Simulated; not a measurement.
# B2O3 (Cmc2_1):V_O (site 1), thermodynamic levels from a 40-atom cell, part 2 of 2

Charge states of V_O (site 1) in B2O3 (Cmc2_1), set against the band edges. Model: a cell of 40 host atoms with 1 O taken out.

Place-levels on PBE0 form with 0.329 exact exchange runs: charge-transition levels and formation energies with image-charge correction and potential alignment at the atomic sites.

So far. Step 7 (Placing the levels, PBEsol, a 2×2×2 Γ-centred mesh): Under PBEsol the gap is 8.42 eV, (+2/+1) 3.02, (+1/0) 1.95 eV; the steps are inverted, so the lowest state changes at (+2/0) 2.49 eV. Step 8 (Levels against the band edges, PBEsol, a 3×3×3 …): Under PBEsol the gap is 8.42 eV, (+2/+1) 3.02, (+1/0) 1.95 eV; the steps are inverted, so the lowest state changes at (+2/0) 2.49 eV; the stage before (PBEsol, at other k-points) gave a gap of 8.42 eV and levels within 0.00 eV of these.

## Step 9: Placing the levels, PBE0 form with 0.329 exact exchange

A charged cell interacts with its images and the background, and its potential has another zero than the host's. place-levels removes the first by a point-charge model, screened by the static dielectric constant since the ions have relaxed around the charge, and the second by comparing potentials at atoms far from the defect.

The host is a run of the defect-free crystal in the same cutoffs, grids and k-points, so that basis and sampling errors cancel in part in the differences. The host is run in a cell of 20 atoms on a matching mesh. Its band edges are searched through the zone by a band path, so the gap is smaller than, or equal to, that on the mesh.

levels.hyb.yaml reads:

```yaml
host:
  run: host.hyb.run
states: [q0.hyb.run, qp1_M1.hyb.run, qp2.hyb.run]
geometry_from:
  q0.hyb.run: q0.relax.run
  qp1_M1.hyb.run: qp1_M1.relax.run
  qp2.hyb.run: qp2.relax.run
  host.hyb.run: host.relax.run
```

Run with:

```sh
dft place-levels levels.hyb.yaml -- --threads 4 --pin off --max-ram 9420MiB
```

Numbers of over 12 decimals in the logs are rounded to 6 here.

The program printed:

```text
[... repeated set-up lines and file paths are left out, and long positions are rounded to six places ...]
[...]
edges by {"exchange":"pbe","correlation":"pbe","exx":{"coeff":0.329,"omega":null}}, gap 12.252 eV; the host is sampled to repeats of 6.20 Å
  the defect's cells are sampled to repeats of 6.20 Å, like sampling
  charge +2: -15596.4680 eV with its correction of +0.922 eV, at epsilon [6.32, 6.24, 6.26], aligned at sites: -0.4973 eV, mean over 25 atomic sites at or beyond 3.10 Å from the host's site at [0.6221, 0.3769, 0.6231] by the defect at [0.6224, 0.3776, [...]
[...]
charge 0: +0.000 eV for its dipole among its images, +0.015 omitted
  of the host: a hybrid's levels can ripple along a path where its exchange mesh is coarse, and an extremum then takes the crest, of which none of its warnings tells: converge the edges in the exchange mesh (kpoints.mp_grid)
  of states[2] (qp2.hyb.run): how wide its charge is, is not read beside other atoms or cores, and a band state would take no correction. [...]
  of states[1] (qp1_M1.hyb.run): how wide its charge is, is not read beside other atoms or cores, and a band state would take no correction. [...]
  of states[0] (q0.hyb.run): its only k-point is the zone centre, where a defect's energies can be off by tenths of an eV or more: see "From the zone centre to a mesh" in the quickstart; [...]
```

Elapsed: 0.18 s, on 4 threads of Arm Neoverse V1, shared host.

Under PBE0 form with 0.329 exact exchange the gap is 12.25 eV, (+2/+1) 5.31, (+1/0) 4.14 eV; the steps are inverted, so the lowest state changes at (+2/0) 4.72 eV; the stage before (PBEsol, at other k-points) gave a gap of 8.42 eV and levels within 2.29 eV of these.

Levels between the charges placed, in eV above the valence top:

|  | gap (eV) | (+2/+1) | (+1/0) |
| --- | --- | --- | --- |
| PBE0 form with 0.329 exact exchange | 12.25 | 5.31 | 4.14 |

Corrections by state:

| charge | moment (μB) | image terms and alignment (eV) | band filling (eV) | ε used | over the lowest of its charge, as the program ranks them, band filling apart (eV) |
| --- | --- | --- | --- | --- | --- |
| +2 | 0.0 | 0.922 | - | principal values (6.24, 6.26, 6.32) | 0.000 |
| +1 | 1.0 | 0.111 | - | principal values (6.24, 6.26, 6.32) | 0.000 |
| 0 | 0.0 | 0.000 | - | - | 0.000 |

From the program's caveats on the states, each cut to its opening words:

- charge +2, +1 (1 μB): how wide its charge is, is not read beside other atoms or cores, and a band state would take no correction
- charge +2, +1 (1 μB), 0: its only k-point is the zone centre, where a defect's energies can be off by tenths of an eV or more
- charge +2: its alignment with the host at atomic sites is doubtful: the mean over the far sites moves by +0.0940 eV from their farther parts to their nearer, more than [...]
- charge +2: the far atoms show a dipole or second moment of the defect's charge, for which the correction takes or leaves out 0.137 eV: further moments aren't read, and [...]
- charge +2: its sublattices stand up to 0.0376 Å off the host's, which by the two runs' forces adds about -0.02 eV to its energy against the host's, and moves the band [...]
- charge +2: its displacements don't fall off away from the defect: farther atoms stand 0.056 Å off the host's places
- charge +1 (1 μB): the far atoms show a dipole or second moment of the defect's charge, for which the correction takes or leaves out 0.058 eV: further moments aren't read, and [...]
- charge +1 (1 μB): its sublattices stand up to 0.0372 Å off the host's, which by the two runs' forces adds about -0.03 eV to its energy against the host's, and moves the band [...]
- charge +1 (1 μB): its displacements don't fall off away from the defect: farther atoms stand 0.03 Å off the host's places
- charge +1 (1 μB): flagged: stability check not made
- charge 0: its sublattices stand up to 0.0792 Å off the host's, which by the two runs' forces adds about -0.08 eV to its energy against the host's, and moves the band [...]
- charge 0: its displacements don't fall off away from the defect: farther atoms stand 0.055 Å off the host's places

## Step 10: Another choice

The levels are placed again with one choice changed, to see how much they rest on it.

levels.hyb.try.yaml is levels.hyb.yaml with these lines changed:

```diff
+epsilon: [3.12, 2.97, 3.02]
+static_epsilon: [3.12, 2.97, 3.02]
```

Run with:

```sh
dft place-levels levels.hyb.try.yaml -- --threads 4 --pin off --max-ram 9420MiB
```

The program printed:

```text
[...]
[... the lines on each state left out ...]
```

The job ended after 0.18 s (4 threads of Arm Neoverse V1, shared host).

The change: the electronic dielectric constant for relaxed ions.

Levels in eV above the valence top; the changed ones are not the defect's:

|  | gap (eV) | (+2/+1) | (+1/0) |
| --- | --- | --- | --- |
| changed | 12.25 | 4.27 | 3.79 |
| as set up | 12.25 | 5.31 | 4.14 |

The largest shift is 1.04 eV.

## Step 11: Side by side

Levels between neighbouring charges, in eV above each run's own valence top:

|  | gap (eV) | (+2/+1) | (+1/0) | CPU time a state at this stage (restarts are quicker than cold starts) |
| --- | --- | --- | --- | --- |
| PBEsol, zone centre alone (relaxations) | 8.41 | 2.89 | 1.84 | 32 s |
| PBEsol, (¼, ¼, ¼) | 8.41 | 2.95 | 1.90 | 19 s |
| PBEsol, 2×2×2 shifted mesh | 8.42 | 3.02 | 1.95 | 41 s |
| PBEsol, 2×2×2 Γ-centred mesh | 8.42 | 3.02 | 1.95 | 35 s |
| PBEsol, 3×3×3 Γ-centred mesh | 8.42 | 3.02 | 1.95 | 2.2 min |
| PBE0 form with 0.329 exact exchange on PBEsol structures, zone centre alone | 12.25 | 5.31 | 4.14 | 81 s |

## Step 12: Outcome

```json
{
 "gap of the host": "12.25 eV (PBE0 form with 0.329 exact exchange)",
 "level (plus 2/plus 1)": "5.31 eV above the valence top, not a change between lowest states",
 "level (plus 1/0)": "4.14 eV above the valence top, not a change between lowest states",
 "level (plus 2/0)": "4.72 eV above the valence top",
 "lowest of the charges placed, just above the valence top (0.02 eV)": "+2",
 "lowest of the charges placed, just below the conduction bottom (0.02 eV)": "0"
}
```

In words: Of the charges placed (0, +1 and +2), the lowest changes at 4.72 eV (+2/0) above the valence top, in a gap of 12.25 eV. (+2/0) passes over charge +1, which lies 0.58 eV above the two there; a lower structure or spin state of it, if missed, would change that. Charges above +2 and below 0 were not placed, so these runs say nothing of levels that involve them. States placed: +2 at 0 μB; +1 at 1 μB; 0 at 0 μB. Other spin states or structures, where not listed, weren't placed. Under PBEsol, the change of sampling (one point at (¼, ¼, ¼) against a 3×3×3 Γ-centred mesh) moves a level by 0.07 eV, which is the scale of doubt on levels at the coarser sampling. Under PBEsol, the change of sampling (one point at (¼, ¼, ¼) against a 2×2×2 Γ-centred mesh) moves a level by 0.07 eV, which is the scale of doubt on levels at the coarser sampling. Under PBEsol, the change of sampling (one point at (¼, ¼, ¼) against a 2×2×2 shifted mesh) moves a level by 0.07 eV, which is the scale of doubt on levels at the coarser sampling. Under PBEsol, the change of sampling (the zone centre alone against a 3×3×3 Γ-centred mesh) moves a level by 0.13 eV, which is the scale of doubt on levels at the coarser sampling. Under PBEsol, the change of sampling (the zone centre alone against a 2×2×2 Γ-centred mesh) moves a level by 0.13 eV, which is the scale of doubt on levels at the coarser sampling. Under PBEsol, the change of sampling (the zone centre alone against a 2×2×2 shifted mesh) moves a level by 0.13 eV, which is the scale of doubt on levels at the coarser sampling. Levels were also placed, and are left out here, under PBEsol at 1x1x1 Gamma-centred, since its corrections are too large to trust. The program doubts the alignment of potentials for at least one state, a sign that the cell is small. What this leaves open: sampling at the zone centre alone can move energies of charged and open-shell states by tenths of an eV or more in cells of this size; the images are only 6.2 Å apart; the structures are those of PBEsol; force components of up to 0.27 eV/Å remain in a run at the final settings.

[Logs are printed without paths, hosts, clocks, repeated set-up lines and the standing remarks that a program may print on its own settings, such as how far it seeks lower states.]

[Hosts, paths, dates, database ids (printed as entryN), source tags and the programs' standing remarks are cut or masked in the printed files.]

[Where a table of states has a column of steps, it counts the stored structures, which are thinned; the runs took as many ionic steps or more.]

[A defect's name tells the site on which it was built; relaxed atoms can leave that site.]

[For some hosts the program warned that the k-mesh of the response run may be too coarse for force constants and the static dielectric constant; such warnings are not shown here.]
